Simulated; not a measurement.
# ZnS (F-43m): Cl_S, q = −1

Aim: the structure, spin and electronic states of Cl_S in ZnS (F-43m) with charge −1. The model is a cell of 54 host atoms with 1 S taken out and 1 Cl put in.

Program: an electronic-structure code. Level of theory: plane-wave PAW DFT, r2SCAN; relaxation and single points of a defect supercell at fixed charge in a uniform background. Results are calculated unless marked as measured.

## 1. The starting structure

The cell holds 54 atoms: 27 Zn, 26 S and 1 Cl. Cell: a = 11.435 Å, b = 11.435 Å, c = 11.435 Å, α = 60.0°, β = 60.0°, γ = 60.0°. It derives from ZnS (space group F-43m). Nearest the centre at fractional (0.250, 0.583, 0.583): Cl10 at 0.00 Å, Zn35 at 2.33 Å, Zn17 at 2.33 Å, Zn29 at 2.33 Å, Zn33 at 2.33 Å, S16 at 3.81 Å, S12 at 3.81 Å, S52 at 3.81 Å. The cell carries charge −1.

As a file:

```xyz
54
Lattice="0.0000 8.0855 8.0855 8.0855 0.0000 8.0855 8.0855 8.0855 0.0000" Properties=species:S:1:pos:R:3 pbc="T T T"
Zn    0.0000    0.0000    0.0000
S     4.0427    4.0427    4.0427
Zn    2.6952    2.6952    0.0000
S     6.7379    6.7379    4.0427
Zn    5.3903    5.3903    0.0000
S     9.4331    9.4331    4.0427
Zn    2.6952    0.0000    2.6952
S     6.7379    4.0427    6.7379
Zn    5.3903    2.6952    2.6952
Cl    9.4331    6.7379    6.7379
Zn    8.0855    5.3903    2.6952
S    12.1282    9.4331    6.7379
Zn    5.3903    0.0000    5.3903
S     9.4331    4.0427    9.4331
Zn    8.0855    2.6952    5.3903
S    12.1282    6.7379    9.4331
Zn   10.7806    5.3903    5.3903
S    14.8234    9.4331    9.4331
Zn    0.0000    2.6952    2.6952
S     4.0427    6.7379    6.7379
Zn    2.6952    5.3903    2.6952
S     6.7379    9.4331    6.7379
Zn    5.3903    8.0855    2.6952
S     9.4331   12.1282    6.7379
Zn    2.6952    2.6952    5.3903
S     6.7379    6.7379    9.4331
Zn    5.3903    5.3903    5.3903
S     9.4331    9.4331    9.4331
Zn    8.0855    8.0855    5.3903
S    12.1282   12.1282    9.4331
Zn    5.3903    2.6952    8.0855
S     9.4331    6.7379   12.1282
Zn    8.0855    5.3903    8.0855
S    12.1282    9.4331   12.1282
Zn   10.7806    8.0855    8.0855
S    14.8234   12.1282   12.1282
Zn    0.0000    5.3903    5.3903
S     4.0427    9.4331    9.4331
Zn    2.6952    8.0855    5.3903
S     6.7379   12.1282    9.4331
Zn    5.3903   10.7806    5.3903
S     9.4331   14.8234    9.4331
Zn    2.6952    5.3903    8.0855
S     6.7379    9.4331   12.1282
Zn    5.3903    8.0855    8.0855
S     9.4331   12.1282   12.1282
Zn    8.0855   10.7806    8.0855
S    12.1282   14.8234   12.1282
Zn    5.3903    5.3903   10.7806
S     9.4331    9.4331   14.8234
Zn    8.0855    8.0855   10.7806
S    12.1282   12.1282   14.8234
Zn   10.7806   10.7806   10.7806
S    14.8234   14.8234   14.8234
```

Known beforehand: the electronic dielectric constant, 6.09, and the static one, 9.21, computed on the host (DFPT, PBEsol, on the r2SCAN cell), and a cell off the functional's own equilibrium shifts the ionic part.

The cell's shortest repeat is 11.4 Å.

## 2. Relaxation, r2SCAN

Random displacements of about 0.05 Å break the site symmetry at the start, so that the relaxation can reach a distorted minimum if there is one. Forces are taken at one point at (¼, ¼, ¼). The cell holds 1 electron more than the neutral one, with a uniform background that keeps it neutral on the whole.

qm1.relax/input.yaml reads:

```yaml
crystal:
  lattice:
    - [0.0, 2.69516123, 2.69516123]
    - [2.69516123, 0.0, 2.69516123]
    - [2.69516123, 2.69516123, 0.0]
  atoms:
    - { symbol: Zn, position: [0.0, 0.0, 0.0] }
    - { symbol: S, position: [0.75, 0.75, 0.75] }
  supercell: [3, 3, 3]
  defects: [{ substitution: { at: 9, symbol: Cl } }]
total_charge: -1
basis:
  ecutwfc: 500
  xc_grid: 2
hamiltonian:
  xc: r2scan
  pseudopotentials: { kind: paw, paw: { folder: soft_1 } }
kpoints:
  mp_grid: { grid: [1, 1, 1], shift: [0.25, 0.25, 0.25] }
scf:
  occupations: { method: fixed }
  max_iter: 100
output:
  forces: true
  charged_corrections: { epsilon: 6.09, static_epsilon: 9.21 }
relax:
  f_tol: 0.02
  max_steps: 80
  random_displacement: { amplitude: 0.05, seed: 7726 }
checkpoint:
  write: "../qm1.relax.run"
  compress: false
  write_wavefunctions: true
  write_every: 100000
```

Command:

```console
> dft run input.yaml --threads 4 --pin off --max-ram 15073MiB --backend cpu --events-out ev --progress --plain --runs-dir out
```

Numbers of over 12 decimals in the logs are rounded to 6 here.

What it wrote:

```text
[... repeated set-up lines and file paths are left out, and long positions are rounded to six places ...]
Engine: dft, aarch64-unknown-linux-gnu
Pseudopotentials: kind: paw
Pseudopotential: Zn, paw, valence charge 12, recommended cutoff 500 eV (meta_gga), soft_1/Zn.paw
Pseudopotential: S, paw, valence charge 6, recommended cutoff 500 eV (meta_gga), soft_1/S.paw
Pseudopotential: Cl, paw, valence charge 7, recommended cutoff 500 eV (meta_gga), soft_1/Cl.paw
Functional definition: r2SCAN
  parameter k0 = 0.174
  parameter k1 = 0.065
  parameter a1 = 4.9479
  exchange = r2scan_x(k0 = k0, k1 = k1, a1 = a1)
  correlation = r2scan_c
Crystal: 54 atoms, lattice volume = 1057.178 Å³
Basis set: ecut = 500 eV, 26813 PW (Γ), exchange–correlation on 180×180×180 points (8 copies of the dense FFT grid, shifted against one another)
Bands: 298, of which v1, the nominal top of the filled ones, is band 244 counted from 1 (243 counted from 0)
Symmetry: 1 space group operations
k-points: 1
Non-local potential: Zn, projectors of the file, l = 0: 2, l = 1: 2, l = 2: 3, l = 3: 1
Non-local potential: S, projectors of the file, l = 0: 2, l = 1: 2, l = 2: 1
Non-local potential: Cl, projectors of the file, l = 0: 2, l = 1: 2, l = 2: 1
PAW form: soft (Blöchl's): semilocal exchange-correlation on the pseudo side does not see the compensation charge
PAW frozen core: Zn, regenerated for the run's functional (the file was generated under x = pbe(κ = 0.804, μ = 0.219515), c = pbe(β = 0.066725))
PAW frozen core: S, regenerated for the run's functional (the file was generated under x = pbe(κ = 0.804, μ = 0.219515), c = pbe(β = 0.066725))
PAW frozen core: Cl, regenerated for the run's functional (the file was generated under x = pbe(κ = 0.804, μ = 0.219515), c = pbe(β = 0.066725))
PAW one-centre angular grid: Zn, 590 points (default); XC on 160 Gauss nodes
PAW one-centre angular grid: S, 302 points (default); XC on 160 Gauss nodes
PAW one-centre angular grid: Cl, 302 points (default); XC on 160 Gauss nodes
Initial density: superposition of atomic densities (chi_scale 0.1, normalization cell, long waves kept (reshape's long-wave potential 0.23 eV rms))
Initial wavefunctions: pseudopotential atomic-orbital guess
Functional: x = r2scan, c = r2scan; τ floored in thin density (d = 2e-4 eV/Å³)
SCF iter   1: F=—  HF=-114471.100269 eV  |F-HF|=—  |Δ(HF+E_count)|=         —  Δρ=4.89e-2  dr2=2.52e1  dr2_τ=5.44e-1  ethr=3.10e-3  ⟨swp⟩=5.0  Hψ=1093  notcnv=0  defer=49
preconditioner: auto → Resta (q_TF=auto, 2.398 Å⁻¹)  ε∞=5.5  [insulator: Δε(μ)=0.769 eV  Ē_g=11.853 eV  n_scr=258 (ndim 8)  ℏωp=25.2 eV  f_vac=0.000  ε∞_Penn≈5.5]
SCF iter   2: F=—  HF=-114467.677688 eV  |F-HF|=—  |Δ(HF+E_count)|=    3.42e0  Δρ=1.88e-2  dr2=5.36e0  dr2_τ=7.28e-2  ethr=3.10e-3  ⟨swp⟩=3.0  Hψ=584  notcnv=0  defer=47
SCF iter   3: F=—  HF=-114467.382824 eV  |F-HF|=—  |Δ(HF+E_count)|=   2.95e-1  Δρ=1.33e-2  dr2=1.24e0  dr2_τ=1.76e-2  ethr=1.10e-3  ⟨swp⟩=4.0  Hψ=479  notcnv=0  defer=52
SCF iter   4: F=—  HF=-114467.112564 eV  |F-HF|=—  |Δ(HF+E_count)|=   2.70e-1  Δρ=3.87e-3  dr2=1.50e-1  dr2_τ=3.37e-3  ethr=2.55e-4  ⟨swp⟩=4.0  Hψ=557  notcnv=0  defer=51
SCF iter   5: F=—  HF=-114467.135482 eV  |F-HF|=—  |Δ(HF+E_count)|=   2.29e-2  Δρ=8.95e-4  dr2=1.32e-2  dr2_τ=5.86e-4  ethr=3.07e-5  ⟨swp⟩=3.0  Hψ=574  notcnv=0  defer=52
SCF iter   6: F=—  HF=-114467.136911 eV  |F-HF|=—  |Δ(HF+E_count)|=   1.43e-3  Δρ=2.95e-4  dr2=7.61e-4  dr2_τ=2.81e-5  ethr=2.71e-6  ⟨swp⟩=2.0  Hψ=495  notcnv=0  defer=52
SCF iter   7: F=—  HF=-114467.138127 eV  |F-HF|=—  |Δ(HF+E_count)|=   1.22e-3  Δρ=2.87e-4  dr2=4.88e-4  dr2_τ=4.88e-6  ethr=1.56e-7  ⟨swp⟩=2.0  Hψ=493  notcnv=0  defer=52
SCF iter   8: F=—  HF=-114467.137934 eV  |F-HF|=—  |Δ(HF+E_count)|=   1.93e-4  Δρ=9.63e-5  dr2=7.77e-5  dr2_τ=9.46e-7  ethr=1.00e-7  ⟨swp⟩=2.0  Hψ=466  notcnv=0  defer=52
SCF iter   9: F=-114467.137937 eV  HF=-114467.137937 eV  |F-HF|=2.97e-7  |Δ(HF+E_count)|=   2.54e-6  Δρ=2.13e-5  dr2=3.91e-6  dr2_τ=1.14e-7  ethr=2.05e-9  ⟨swp⟩=4.0  Hψ=1257  notcnv=0
SCF 1 converged in 9 iterations: F = -114467.137937 eV  dr2 = 3.91e-6
  greatest PAW one-centre occupation: 0.984 electrons in one spin orbital (limit 2), on the Zn atom at site 16 (counted from 0), in its partial waves of l = 2
relax step   1: F+E_penalty+E_count = -114467.13793680 eV  Δ(F+E_penalty+E_count) = +0.000e0 eV  max|allowed force component| = 9.463e-1 eV/Å  Δτ_max = 0.0000 Å  (9 SCF iters, dr2 threshold 1.00e-5 eV, accepted)
[... the SCF cycles and remarks between the steps are left out from here to the last step ...]
relax step   2: F+E_penalty+E_count = -114467.69113934 eV  Δ(F+E_penalty+E_count) = -5.532e-1 eV  max|allowed force component| = 5.641e-1 eV/Å  Δτ_max = 0.0734 Å  (6 SCF iters, dr2 threshold 5.60e-5 eV, accepted)
relax step   3: F+E_penalty+E_count = -114467.94957454 eV  Δ(F+E_penalty+E_count) = -2.584e-1 eV  max|allowed force component| = 5.753e-2 eV/Å  Δτ_max = 0.1254 Å  (6 SCF iters, dr2 threshold 1.99e-5 eV, accepted)
SCF iter   1: F=—  HF=-114467.942530 eV  |F-HF|=—  |Δ(HF+E_count)|=         —  Δρ=5.86e-4  dr2=3.24e-3  dr2_τ=9.78e-3  ethr=6.63e-6  ⟨swp⟩=6.0  Hψ=772  notcnv=0  defer=52
SCF iter   2: F=—  HF=-114467.951658 eV  |F-HF|=—  |Δ(HF+E_count)|=   9.13e-3  Δρ=2.81e-4  dr2=4.46e-4  dr2_τ=1.93e-5  ethr=6.64e-7  ⟨swp⟩=3.0  Hψ=575  notcnv=0  defer=52
SCF iter   3: F=—  HF=-114467.951724 eV  |F-HF|=—  |Δ(HF+E_count)|=   6.60e-5  Δρ=1.31e-4  dr2=1.15e-4  dr2_τ=1.88e-6  ethr=9.13e-8  ⟨swp⟩=2.0  Hψ=467  notcnv=0  defer=52
SCF iter   4: F=—  HF=-114467.951755 eV  |F-HF|=—  |Δ(HF+E_count)|=   3.06e-5  Δρ=7.24e-5  dr2=3.37e-5  dr2_τ=3.23e-7  ethr=2.35e-8  ⟨swp⟩=2.0  Hψ=494  notcnv=0  defer=48
SCF iter   5: F=—  HF=-114467.952395 eV  |F-HF|=—  |Δ(HF+E_count)|=   6.40e-4  Δρ=1.55e-5  dr2=4.65e-6  dr2_τ=5.69e-8  ethr=6.91e-9  ⟨swp⟩=2.0  Hψ=467  notcnv=0  defer=48
SCF iter   6: F=—  HF=-114467.952395 eV  |F-HF|=—  |Δ(HF+E_count)|=   1.65e-7  Δρ=4.16e-6  dr2=2.72e-7  dr2_τ=5.70e-9  ethr=9.52e-10  ⟨swp⟩=2.0  Hψ=494  notcnv=0  defer=48
SCF iter   7: F=-114467.952395 eV  HF=-114467.952395 eV  |F-HF|=9.95e-9  |Δ(HF+E_count)|=   7.26e-8  Δρ=1.30e-6  dr2=1.65e-8  dr2_τ=5.47e-10  ethr=2.05e-11  ⟨swp⟩=5.0  Hψ=1251  notcnv=0
SCF 4 converged in 7 iterations: F = -114467.952395 eV  dr2 = 1.65e-8
relax step   4: F+E_penalty+E_count = -114467.95239495 eV  Δ(F+E_penalty+E_count) = -2.820e-3 eV  max|allowed force component| = 1.984e-2 eV/Å  Δτ_max = 0.0148 Å  (7 SCF iters, accepted)
NSCF: frozen V_eff on 1 k-points
the band table was solved once a step of the walk had ended and its energy, with any forces and stress, was formed, with the checks that follow a solve (1334 applications of the Hamiltonian). They found nothing against the state; [...]
iter 1 solved again at ethr=3.41e-12 eV; its pass at ethr=3.10e-3 eV (dr2=1.66e-8 eV) is discarded
SCF iter   1: F=—  HF=-114467.952395 eV  |F-HF|=—  |Δ(HF+E_count)|=         —  Δρ=1.30e-6  dr2=1.65e-8  dr2_τ=5.46e-10  ethr=3.41e-12  ⟨swp⟩=2.0  Hψ=1072  notcnv=0
SCF iter   2: F=-114467.952395 eV  HF=-114467.952395 eV  |F-HF|=5.68e-10  |Δ(HF+E_count)|=   1.30e-9  Δρ=6.55e-7  dr2=5.25e-9  dr2_τ=7.72e-11  ethr=3.39e-12  ⟨swp⟩=3.0  Hψ=763  notcnv=0
SCF 5 converged in 2 iterations: F = -114467.952395 eV  dr2 = 5.25e-9
NSCF: frozen V_eff on 1 k-points
the band table was solved once a step of the walk had ended and its energy, with any forces and stress, was formed, with the checks that follow a solve (914 applications of the Hamiltonian). They found nothing against the state; [...]
SCF converged after 2 iterations
Free energy (F): -114467.952395 eV
Harris-Foulkes:  -114467.952395 eV  (|F-HF|=5.68e-10)
Internal energy: -114467.952395 eV  (E = F + TS)
E sigma→0 (E₀):  -114467.952395 eV
Fermi energy:    8.620154 eV
--- Per-component energies (eV) ---
  E_band       = -37.767787
  E_kinetic    = 6873.875702
  E_local      = -61392.751639  (includes V_loc(G=0)·N_el)
  E_nonlocal   = 23246.642349
  E_hartree    = 23471.522524
  E_xc         = -4187.949295
  E_vxc        = -3848.402198  (∫ρ·V_xc dr)
  E_paw        = -68452.550689  (= ΣΔE_a)
  E_vpaw       = -12047.713574  (= ΣTr[D̂ρ^β])
  E_aug_tail   = 0.001902  (compensation charges beyond the density's cutoff)
  E_vtau       = 187.529372  (kinetic-family band-sum trace: ∫τ·v_τ [+ j·A + Jᵃ·Aᵃ] dr)
  E_ewald      = -34018.822252
  E_core_change = -7.920997  (= ΣΔE_core)
  E_smearing   = -0.000000  (= −TS)
  E_closure    = -0.000000  (closes the sum)
  E_deformation_potential = -11.904379  (in the stress; not in F)
  Σ components = -114467.952395   (vs F -114467.952395, Δ=0.00e0)
--- Forces (eV/Å), atoms counted from 1 ---
  atom   1  Zn    -0.00147846     0.00166898    -0.00054148
  atom   2  S      0.00356526    -0.00006533     0.00005216
  [... 7 atoms left out ...]
  atom  10  Cl     0.00701140     0.00691197     0.00905913
  [... 1 atom left out ...]
  atom  12  S      0.00028837    -0.00182842     0.00279802
  [... 3 atoms left out ...]
  atom  16  S     -0.00539860     0.00030406    -0.00533822
  atom  17  Zn     0.00190493    -0.01120549    -0.01753401
  [... 10 atoms left out ...]
  atom  28  S     -0.00126704    -0.00311272    -0.00313343
  atom  29  Zn    -0.01982090    -0.00265337    -0.00887287
  [... 3 atoms left out ...]
  atom  33  Zn    -0.01338872    -0.01029277    -0.00047535
  [... 1 atom left out ...]
  atom  35  Zn     0.00439401     0.00050564     0.00719109
  [... 12 atoms left out ...]
  atom  48  S     -0.00198900    -0.00529207     0.00410830
  [... 3 atoms left out ...]
  atom  52  S     -0.00148881    -0.00032360     0.00169588
  [... 2 atoms left out ...]
  max |Σ_I F_I| component: 5.48e-4 eV/Å
--- Charged-cell corrections in eV (Makov–Payne, q = -1.000 e, ε = 9.210) ---
  F (periodic)     = -114467.952395  (uncorrected; the corrections below are reported, never added to it)
  E_corr1          = +0.221642  (monopole, q²α_M/2εL)
  F Makov-Payne    = -114467.730753  (F + E_corr1; no measured alignment; for a localised charge, not one spread in a band: unchecked)
  no potential alignment in this run, which stands beside a crystal: run the host's input off dft write-host-input, and read the two finished runs by dft place-levels (neither reads a slab, a wire or a sheet, whose cell leaves a vacuum)
--- Band table (eV) ---
  k-point 0: bands = ["-10.8096", "-8.0373", "-7.6668", "-7.4914", [... 290 left out ...] "12.8763", "12.8838", "12.8846", "12.9852"]
--- Relaxed structure (4 steps of the walk, 4 accepted, 0 SCFs on fresh bases) ---
  F+E_penalty+E_count = -114467.95239495 eV   max|allowed force component| = 1.984e-2 eV/Å
  atoms:
    - { symbol: Zn, position: [3.080320882551711e-5, -0.000449, -8.812191744419221e-6] }
    - { symbol: S, position: [0.249776, 0.250229, 0.250713] }
    [... 7 atoms left out ...]
    - { symbol: Cl, position: [0.250509, 0.583623, 0.584092] }
    [... 1 atom left out ...]
    - { symbol: S, position: [0.248850, 0.582102, 0.918975] }
    [... 3 atoms left out ...]
    - { symbol: S, position: [0.248965, 0.918403, 0.582592] }
    - { symbol: Zn, position: [-0.018446, 0.672837, 0.673057] }
    [... 10 atoms left out ...]
    - { symbol: S, position: [0.585321, 0.582084, 0.582612] }
    - { symbol: Zn, position: [0.339445, 0.314562, 0.673488] }
    [... 3 atoms left out ...]
    - { symbol: Zn, position: [0.339532, 0.672907, 0.314912] }
    [... 1 atom left out ...]
    - { symbol: Zn, position: [0.339724, 0.672732, 0.673417] }
    [... 12 atoms left out ...]
    - { symbol: S, position: [0.916961, 0.582343, 0.918634] }
    [... 3 atoms left out ...]
    - { symbol: S, position: [0.916905, 0.918294, 0.582743] }
    [... 2 atoms left out ...]
```

Wall time 2.7 min (4 threads of Arm Neoverse V1, shared host); peak memory 2.9 GiB; 10 min of CPU time.

The steps of the relaxation:

```
step  energy less that of the first step (eV)  largest force component (eV/Å)
   1                                   0.0000                          0.9463
   2                                  -0.5532                          0.5641
   3                                  -0.8116                          0.0575
   4                                  -0.8145                          0.0198
```

The atoms that moved most (Å, from the sites as typed, ahead of the random displacement, the mean shift of all atoms taken out):

```
atom      dx      dy      dz  length
Zn35   0.102   0.104   0.103   0.179
Zn33  -0.100  -0.101   0.103   0.175
Zn29  -0.098   0.103  -0.100   0.174
Zn17   0.100  -0.099  -0.097   0.171
 S28  -0.017   0.008   0.008   0.021
 S12   0.007   0.008  -0.017   0.020
  S6   0.018   0.007  -0.005   0.020
 Zn3  -0.004  -0.019  -0.003   0.020
```

The largest force component ends at 0.0198 eV/Å, within the tolerance of 0.02 eV/Å. The energy fell by 0.81 eV, counted from the randomly displaced start.

Neighbours of Cl10 at the end:

```
atom  distance (Å)
Zn35         2.499
Zn17         2.511
Zn29         2.512
Zn33         2.513
 S16         3.811
 S12         3.811
 S28         3.811
 S22         3.819
 S26         3.820
 S48         3.820
  S6         3.820
 S52         3.821
 S14         3.821
  S4         3.826
  S8         3.826
 S46         3.826
```

(Part 1 of 2 ends here.)

[Logs are printed without paths, hosts, clocks, repeated set-up lines and the standing remarks that a program may print on its own settings, such as how far it seeks lower states.]

[Hosts, paths, dates, database ids (printed as entryN), source tags and the programs' standing remarks are cut or masked in the printed files.]

[A defect's name tells the site on which it was built; relaxed atoms can leave that site.]

[For some hosts the program warned that the k-mesh of the response run may be too coarse for force constants and the static dielectric constant; such warnings are not shown here.]
